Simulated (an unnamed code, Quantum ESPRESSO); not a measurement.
# CaS (Oldhamite): band edges in two programs

Aim: do two plane-wave programs agree on the gap, masses and deformation potentials of CaS (Oldhamite)?

Calculated with Quantum ESPRESSO 7.5 and the unnamed code; DFT PBE, scalar-relativistic, plane waves, GBRV ultrasoft pseudopotentials, in the first sound run; inputs show where later runs differ.

The database entry behind the starting cell differs from later determinations by our own check (0.1 to 0.3 % short, probably kX units), so it need not match the best structure at ambient conditions.

### Step 1. Starting point

Symmetry: Fm-3m, No. 225, cubic system. Conventional cell: a = 5.686 Å, b = 5.686 Å, c = 5.686 Å, α = 90.00°, β = 90.00°, γ = 90.00°. Ca has 6 S at 2.84 Å nearest. Nearest to S lie 6 Ca at 2.84 Å. Farther neighbours and most contacts between anions are not listed.

### Step 2. Ground state, Quantum ESPRESSO

The self-consistent density of the unstrained cell, on which its band runs build.

scf.in

```
&CONTROL
  calculation = 'scf'
  prefix      = 'x'
  outdir      = './tmp'
  pseudo_dir  = './pseudo'
  tprnfor     = .true.
  tstress     = .true.
/
&SYSTEM
  ibrav       = 0
  nat         = 2
  ntyp        = 2
  ecutwfc     = 40.0
  ecutrho     = 240.0
  occupations = 'fixed'
  nbnd        = 10
/
&ELECTRONS
  conv_thr         = 1.0d-12
  mixing_beta      = 0.7
  electron_maxstep = 100
/
ATOMIC_SPECIES
 Ca     40.0780  Ca.upf
 S      32.0600  S.upf
CELL_PARAMETERS angstrom
     0.000000000    2.843000000    2.843000000
     2.843000000    0.000000000    2.843000000
     2.843000000    2.843000000    0.000000000
ATOMIC_POSITIONS crystal
 Ca     0.000000000   0.000000000   0.000000000
 S      0.500000000   0.500000000   0.500000000
K_POINTS automatic
 8 8 8 0 0 0
```

On the command line:

```sh
OMP_NUM_THREADS=1 mpirun -n 4 pw.x -nk 4 -in scf.in > scf.out
```

Output:

```text
Program PWSCF v.7.5

     This program is part of the open-source Quantum ESPRESSO suite
     for quantum simulation of materials; please cite
         "P. Giannozzi et al., J. Phys.:Condens. Matter 21 395502 (2009);
         "P. Giannozzi et al., J. Phys.:Condens. Matter 29 465901 (2017);
         "P. Giannozzi et al., J. Chem. Phys. 152 154105 (2020);
     in publications or presentations arising from this work. More details at

     Message from routine setup:
     using ibrav=0 with symmetry is DISCOURAGED, use correct ibrav instead

     G-vector sticks info
     --------------------
     sticks:   dense  smooth     PW     G-vecs:    dense   smooth      PW
     Sum         955     649    199                19579    10657    1837

     Using Slab Decomposition

     bravais-lattice index     =            0
     lattice parameter (alat)  =       7.5979  a.u.
     unit-cell volume          =     310.1396 (a.u.)^3
     number of atoms/cell      =            2
     number of atomic types    =            2
     number of electrons       =        16.00
     number of Kohn-Sham states=           10
     kinetic-energy cutoff     =      40.0000  Ry
     charge density cutoff     =     240.0000  Ry
     scf convergence threshold =      1.0E-12
     mixing beta               =       0.7000
     number of iterations used =            8  plain     mixing
     Exchange-correlation=  SLA  PW   PBX  PBC
                           (   1   4   3   4   0   0   0)

     celldm(1)=   7.597850  celldm(2)=   0.000000  celldm(3)=   0.000000
     celldm(4)=   0.000000  celldm(5)=   0.000000  celldm(6)=   0.000000

     crystal axes: (cart. coord. in units of alat)
               a(1) = (   0.000000   0.707107   0.707107 )
               a(2) = (   0.707107   0.000000   0.707107 )
               a(3) = (   0.707107   0.707107   0.000000 )

     reciprocal axes: (cart. coord. in units 2 pi/alat)
               b(1) = ( -0.707107  0.707107  0.707107 )
               b(2) = (  0.707107 -0.707107  0.707107 )
               b(3) = (  0.707107  0.707107 -0.707107 )

     PseudoPot. # 1 for Ca read from file:
     ./pseudo/Ca.upf
     Pseudo is Ultrasoft + core correction, Zval = 10.0
     Using radial grid of  845 points,  6 beta functions with:
                l(1) =   0
                l(2) =   0
                l(3) =   1
                l(4) =   1
                l(5) =   2
                l(6) =   2
     Q(r) pseudized with  8 coefficients,  rinner =    1.500   1.500   1.500
                                                       1.500   1.500

     PseudoPot. # 2 for S  read from file:
     ./pseudo/S.upf
     Pseudo is Ultrasoft + core correction, Zval =  6.0
     Using radial grid of  907 points,  6 beta functions with:
                l(1) =   0
                l(2) =   0
                l(3) =   1
                l(4) =   1
                l(5) =   2
                l(6) =   2
     Q(r) pseudized with  8 coefficients,  rinner =    1.300   1.300   1.300
                                                       1.300   1.300

     atomic species   valence    mass     pseudopotential
     Ca               10.00    40.07800     Ca( 1.00)
     S                 6.00    32.06000     S ( 1.00)

     48 Sym. Ops., with inversion, found

   Cartesian axes

     site n.     atom                  positions (alat units)
         1        Ca     tau(   1) = (   0.0000000   0.0000000   0.0000000  )
         2        S      tau(   2) = (   0.7071068   0.7071068   0.7071068  )

     number of k points=    29
                       cart. coord. in units 2pi/alat
        k(    1) = (   0.0000000   0.0000000   0.0000000), wk =   0.0039062
        k(    2) = (   0.0883883   0.0883883  -0.0883883), wk =   0.0312500
        k(    3) = (   0.1767767   0.1767767  -0.1767767), wk =   0.0312500
        k(    4) = (   0.2651650   0.2651650  -0.2651650), wk =   0.0312500
        k(    5) = (  -0.3535534  -0.3535534   0.3535534), wk =   0.0156250
        k(    6) = (   0.1767767   0.0000000   0.0000000), wk =   0.0234375
        k(    7) = (   0.2651650   0.0883883  -0.0883883), wk =   0.0937500
        k(    8) = (   0.3535534   0.1767767  -0.1767767), wk =   0.0937500
        k(    9) = (  -0.2651650  -0.4419417   0.4419417), wk =   0.0937500
        k(   10) = (  -0.1767767  -0.3535534   0.3535534), wk =   0.0937500
        k(   11) = (  -0.0883883  -0.2651650   0.2651650), wk =   0.0937500
        k(   12) = (   0.0000000  -0.1767767   0.1767767), wk =   0.0468750
        k(   13) = (   0.3535534   0.0000000   0.0000000), wk =   0.0234375
        k(   14) = (   0.4419417   0.0883883  -0.0883883), wk =   0.0937500
        k(   15) = (  -0.1767767  -0.5303301   0.5303301), wk =   0.0937500
        k(   16) = (  -0.0883883  -0.4419417   0.4419417), wk =   0.0937500
[...]
k(   22) = (   0.3535534   0.1767767   0.0000000), wk =   0.0937500
        k(   23) = (  -0.2651650  -0.4419417   0.6187184), wk =   0.1875000
        k(   24) = (  -0.1767767  -0.3535534   0.5303301), wk =   0.0937500
        k(   25) = (  -0.1767767  -0.5303301   0.7071068), wk =   0.0937500
        k(   26) = (  -0.0883883  -0.4419417   0.6187184), wk =   0.1875000
        k(   27) = (   0.0000000  -0.3535534   0.5303301), wk =   0.0937500
        k(   28) = (  -0.7071068   0.1767767  -0.0000000), wk =   0.0468750
        k(   29) = (  -0.7071068   0.3535534   0.0000000), wk =   0.0234375

     Dense  grid:    19579 G-vectors     FFT dimensions: (  40,  40,  40)

     Smooth grid:    10657 G-vectors     FFT dimensions: (  32,  32,  32)

     Check: negative core charge=   -0.000001

     Initial potential from superposition of free atoms

     starting charge      15.9945, renormalised to      16.0000
     Starting wfcs are   14 randomized atomic wfcs

     per-process dynamical memory:    33.6 Mb

     Self-consistent Calculation

     iteration #  1     ecut=    40.00 Ry     beta= 0.70
     Davidson diagonalization with overlap
     ethr =  1.00E-02,  avg # of iterations =  2.3

     Threshold (ethr) on eigenvalues was too large:
     Diagonalizing with lowered threshold

     Davidson diagonalization with overlap
     ethr =  5.00E-04,  avg # of iterations =  1.5

     total energy              =     -99.31728198 Ry
     estimated scf accuracy    <       0.07545024 Ry

     iteration #  2     ecut=    40.00 Ry     beta= 0.70
     Davidson diagonalization with overlap
     ethr =  4.72E-04,  avg # of iterations =  2.9

     total energy              =     -99.33639377 Ry
     estimated scf accuracy    <       0.02562968 Ry

     iteration #  3     ecut=    40.00 Ry     beta= 0.70
[...]
iteration #  6     ecut=    40.00 Ry     beta= 0.70
     Davidson diagonalization with overlap
     ethr =  4.79E-09,  avg # of iterations =  5.7

     total energy              =     -99.34188590 Ry
     estimated scf accuracy    <       0.00000052 Ry

     iteration #  7     ecut=    40.00 Ry     beta= 0.70
     Davidson diagonalization with overlap
     ethr =  3.25E-09,  avg # of iterations =  3.8

     total energy              =     -99.34188591 Ry
     estimated scf accuracy    <       0.00000114 Ry

     iteration #  8     ecut=    40.00 Ry     beta= 0.70
     Davidson diagonalization with overlap
     ethr =  3.25E-09,  avg # of iterations =  2.8

     total energy              =     -99.34188615 Ry
     estimated scf accuracy    <          5.0E-10 Ry

     iteration #  9     ecut=    40.00 Ry     beta= 0.70
     Davidson diagonalization with overlap
     ethr =  3.11E-12,  avg # of iterations =  5.9

     total energy              =     -99.34188616 Ry
     estimated scf accuracy    <          6.2E-09 Ry

     iteration # 10     ecut=    40.00 Ry     beta= 0.70
     Davidson diagonalization with overlap
     ethr =  3.11E-12,  avg # of iterations =  3.7

     total energy              =     -99.34188616 Ry
     estimated scf accuracy    <          6.3E-10 Ry

     iteration # 11     ecut=    40.00 Ry     beta= 0.70
     Davidson diagonalization with overlap
     ethr =  3.11E-12,  avg # of iterations =  2.0

     total energy              =     -99.34188616 Ry
     estimated scf accuracy    <          1.1E-10 Ry

     iteration # 12     ecut=    40.00 Ry     beta= 0.70
     Davidson diagonalization with overlap
     ethr =  7.07E-13,  avg # of iterations =  2.6

     total energy              =     -99.34188616 Ry
     estimated scf accuracy    <          1.2E-11 Ry

     iteration # 13     ecut=    40.00 Ry     beta= 0.70
     Davidson diagonalization with overlap
     ethr =  1.00E-13,  avg # of iterations =  2.4

     total energy              =     -99.34188616 Ry
     estimated scf accuracy    <          3.4E-12 Ry

     iteration # 14     ecut=    40.00 Ry     beta= 0.70
     Davidson diagonalization with overlap
     ethr =  1.00E-13,  avg # of iterations =  1.0

     total energy              =     -99.34188616 Ry
     estimated scf accuracy    <          1.6E-12 Ry

     iteration # 15     ecut=    40.00 Ry     beta= 0.70
     Davidson diagonalization with overlap
     ethr =  1.00E-13,  avg # of iterations =  1.0

     End of self-consistent calculation

          k = 0.0000 0.0000 0.0000 (  1363 PWs)   bands (ev):

   -33.1253 -14.1007 -14.1007 -14.1007  -5.2568   6.0777   6.0777   6.0777
    10.2439  10.2610

          k = 0.0884 0.0884-0.0884 (  1327 PWs)   bands (ev):

   -33.1236 -14.1262 -14.1026 -14.1026  -5.1485   5.4169   5.8520   5.8520
    10.2422  10.4729

          k = 0.1768 0.1768-0.1768 (  1332 PWs)   bands (ev):

   -33.1195 -14.1868 -14.1073 -14.1073  -4.8735   4.2502   5.4076   5.4076
    10.3688  11.0538

          k = 0.2652 0.2652-0.2652 (  1329 PWs)   bands (ev):

   -33.1154 -14.2458 -14.1120 -14.1120  -4.5743   3.3256   5.0495   5.0495
    10.8021  11.8273

          k =-0.3536-0.3536 0.3536 (  1350 PWs)   bands (ev):

   -33.1137 -14.2699 -14.1139 -14.1139  -4.4412   2.9760   4.9179   4.9179
    11.3021  12.1568

          k = 0.1768 0.0000 0.0000 (  1323 PWs)   bands (ev):

   -33.1230 -14.1247 -14.1078 -14.1078  -5.1199   5.1810   5.8770   5.8770
     9.8824  10.6929

          k = 0.2652 0.0884-0.0884 (  1334 PWs)   bands (ev):

   -33.1197 -14.1682 -14.1149 -14.1117  -4.9201   4.4062   5.4745   5.5776
     9.8411  11.0970

          k = 0.3536 0.1768-0.1768 (  1327 PWs)   bands (ev):

   -33.1156 -14.2235 -14.1196 -14.1185  -4.6504   3.6278   5.0033   5.2046
    10.2261  11.8122

          k =-0.2652-0.4419 0.4419 (  1329 PWs)   bands (ev):

   -33.1131 -14.2563 -14.1264 -14.1192  -4.4698   3.1751   4.7819   4.9650
    10.9375  12.1329

          k =-0.1768-0.3536 0.3536 (  1323 PWs)   bands (ev):

   -33.1137 -14.2492 -14.1303 -14.1140  -4.5036   3.2607   4.8539   4.9485
    11.0577  11.8744

          k =-0.0884-0.2652 0.2652 (  1337 PWs)   bands (ev):

   -33.1170 -14.2069 -14.1269 -14.1069  -4.7274   3.8571   5.1608   5.1844
    10.5964  11.1423

          k = 0.0000-0.1768 0.1768 (  1321 PWs)   bands (ev):

   -33.1211 -14.1557 -14.1156 -14.1022  -4.9920   4.7153   5.5260   5.6344
    10.3867  10.6130

          k = 0.3536 0.0000 0.0000 (  1331 PWs)   bands (ev):

   -33.1176 -14.1742 -14.1252 -14.1252  -4.8440   4.1100   5.5437   5.5437
     9.1846  11.2914

          k = 0.4419 0.0884-0.0884 (  1317 PWs)   bands (ev):

   -33.1143 -14.2052 -14.1356 -14.1323  -4.6873   3.7951   5.1427   5.3277
     9.2452  11.9499

          k =-0.1768-0.5303 0.5303 (  1318 PWs)   bands (ev):

   -33.1119 -14.2272 -14.1526 -14.1319  -4.5371   3.6293   4.6084   5.0842
[...]
k =-0.0884-0.4419 0.4419 (  1324 PWs)   bands (ev):

   -33.1116 -14.2278 -14.1663 -14.1244  -4.4838   3.5644   4.4389   4.9490
[...]
k = 0.0000-0.3536 0.3536 (  1320 PWs)   bands (ev):

[...]
k = 0.5303-0.0000 0.0000 (  1323 PWs)   bands (ev):

[...]
k =-0.0884-0.6187 0.6187 (  1321 PWs)   bands (ev):

[...]
k = 0.0000-0.5303 0.5303 (  1306 PWs)   bands (ev):

[...]
k =-0.7071 0.0000 0.0000 (  1298 PWs)   bands (ev):

[...]
k = 0.3536 0.1768 0.0000 (  1330 PWs)   bands (ev):

   -33.1165 -14.1963 -14.1343 -14.1150  -4.7418   3.9263   5.2253   5.2304
     9.8844  11.3916

          k =-0.2652-0.4419 0.6187 (  1324 PWs)   bands (ev):

   -33.1132 -14.2258 -14.1476 -14.1224  -4.5559   3.5726   4.7673   4.9973
    10.3943  11.9483

          k =-0.1768-0.3536 0.5303 (  1324 PWs)   bands (ev):

   -33.1118 -14.2386 -14.1508 -14.1271  -4.4764   3.4408   4.5775   4.9080
    11.0660  11.3896

          k =-0.1768-0.5303 0.7071 (  1330 PWs)   bands (ev):

   -33.1119 -14.2144 -14.1531 -14.1397  -4.5961   3.7629   4.9626   5.0079
     9.4105  11.8003

          k =-0.0884-0.4419 0.6187 (  1318 PWs)   bands (ev):

   -33.1105 -14.2104 -14.1740 -14.1436  -4.5192   3.9036   4.4205   4.8672
    10.1428  11.7842

          k = 0.0000-0.3536 0.5303 (  1330 PWs)   bands (ev):

   -33.1111 -14.2111 -14.1782 -14.1341  -4.5017   3.7888   4.3990   4.8496
    11.0318  11.1612

          k =-0.7071 0.1768-0.0000 (  1312 PWs)   bands (ev):

   -33.1100 -14.2138 -14.1609 -14.1550  -4.5713   3.9157   4.8711   4.8763
     9.2387  11.9118

          k =-0.7071 0.3536 0.0000 (  1316 PWs)   bands (ev):

   -33.1100 -14.1873 -14.1873 -14.1601  -4.5122   4.2908   4.2908   4.5243
    10.9090  10.9090

     highest occupied, lowest unoccupied level (ev):     6.0777    8.4324

!    total energy              =     -99.34188616 Ry
     estimated scf accuracy    <          6.2E-14 Ry

     The total energy is the sum of the following terms:
     one-electron contribution =     -27.57872246 Ry
     hartree contribution      =      18.91402178 Ry
     xc contribution           =     -20.47612454 Ry
     ewald contribution        =     -70.20106094 Ry

     convergence has been achieved in  15 iterations

     Forces acting on atoms (cartesian axes, Ry/au):

     atom    1 type  1   force =     0.00000000    0.00000000   -0.00000000
     atom    2 type  2   force =    -0.00000000   -0.00000000    0.00000000

     Total force =     0.000000     Total SCF correction =     0.000000

     Computing stress (Cartesian axis) and pressure

          total   stress  (Ry/bohr**3)                   (kbar)     P=        7.43
   0.00005053  -0.00000000  -0.00000000            7.43       -0.00       -0.00
  -0.00000000   0.00005053  -0.00000000           -0.00        7.43       -0.00
  -0.00000000  -0.00000000   0.00005053           -0.00       -0.00        7.43

     Writing all to output data dir ./tmp/x.save/ :
     XML data file, charge density, pseudopotentials, collected wavefunctions

   JOB DONE.
```

Wall time 4.7 s (4 MPI ranks of Intel Xeon Platinum 8488C (Sapphire Rapids), shared host); peak memory 0.08 GiB; 18 s of CPU time.

This step gave:

- free energy: -1351.6152 eV
- energy per atom: -675.8076 eV
- volume per atom: 22.98 Å³
- pressure: 0.743 GPa
- gap on the ground-state mesh: 2.355 eV

At this level the gap is 2.35 eV on the k-mesh of the self-consistent run, which can miss the band edges.

[end of part 1 of 4]

[Launcher and loader lines and one remark on files are left out of these logs.]

[Logs are printed without paths, hosts, clocks, repeated set-up lines and the standing remarks that a program may print on its own settings, such as how far it seeks lower states.]

[Hosts, paths, dates, database ids (printed as entryN), source tags and the programs' standing remarks are cut or masked in the printed files.]
